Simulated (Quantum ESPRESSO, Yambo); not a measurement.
Two runs on WS2 (Tungstenite).

The database entry behind the starting cell differs from later determinations by our own check (an axis about 1.4 % long against later determinations), so it need not match the best structure at ambient conditions.

Symmetry: P6_3/mmc, No. 194, hexagonal system. Conventional cell: a = 3.180 Å, b = 3.180 Å, c = 12.500 Å, α = 90.00°, β = 90.00°, γ = 120.00°. Nearest to W lie 6 S at 2.41 Å. Nearest to S lie 3 W at 2.41 Å. Farther neighbours and most contacts between anions are not listed.

```xyz
6
Lattice="3.1800 0.0000 0.0000 -1.5900 2.7540 0.0000 0.0000 0.0000 12.5000" Properties=species:S:1:pos:R:3 pbc="T T T"
W     0.0000    1.8360    3.1250
W     1.5900    0.9180    9.3750
S     0.0000    1.8360    7.8125
S     1.5900    0.9180    1.5625
S     0.0000    1.8360   10.9375
S     1.5900    0.9180    4.6875
```

The cell and positions come from the Crystallography Open Database and are kept as given unless a step says otherwise. Spin-orbit coupling is left out unless a run names it.

The first (Yambo, G0W0 on PBE, norm-conserving files, 6×6×2 mesh, 101 bands, screening to 74.8 eV, Godby-Needs plasmon pole) moved the gap on the mesh from 1.05 eV to 1.40 eV.

Question: What gap does the second give (Yambo, evGW on PBE, norm-conserving files, 6×6×2 mesh, 101 bands, screening to 74.8 eV, Godby-Needs plasmon pole, carried to self-consistency)?

1.60 eV, that is +0.21 eV from the first. Updating W too weakens the screening and widens the gap further.

The many-body steps are scalar-relativistic: spin-orbit coupling is not in them.

Measured cost of this study's runs, whether or not they are used above (PBE, WS2, 6 atoms, k-mesh 6×6×2, cutoff 62 Ry), on shared hosts:

| program | run | bands | hardware | runs | wall time |
| --- | --- | --- | --- | --- | --- |
| Quantum ESPRESSO's pw.x | SCF | – | 8 MPI ranks of AMD EPYC 7R43 (Zen 3) | 1 | 20 s |
| Quantum ESPRESSO's pw.x | states at fixed density | 101 | 8 MPI ranks of AMD EPYC 7R43 (Zen 3) | 1 | 16 s |

Each time is that of one step. Some steps read the files of earlier runs, which need not all be listed here.

[Paths, hosts, dates, memory and timing lines, banners, echoed tables and standing remarks are left out of the program output.]

[Logs are printed without paths, hosts, clocks, repeated set-up lines and the standing remarks that a program may print on its own settings, such as how far it seeks lower states.]

[Runs of the session that timed out or met a known fault of the program may be left out.]

[Hosts, paths, dates, database ids (printed as entryN), source tags and the programs' standing remarks are cut or masked in the printed files.]

[This study's Quantum ESPRESSO runs used version 7.5.]
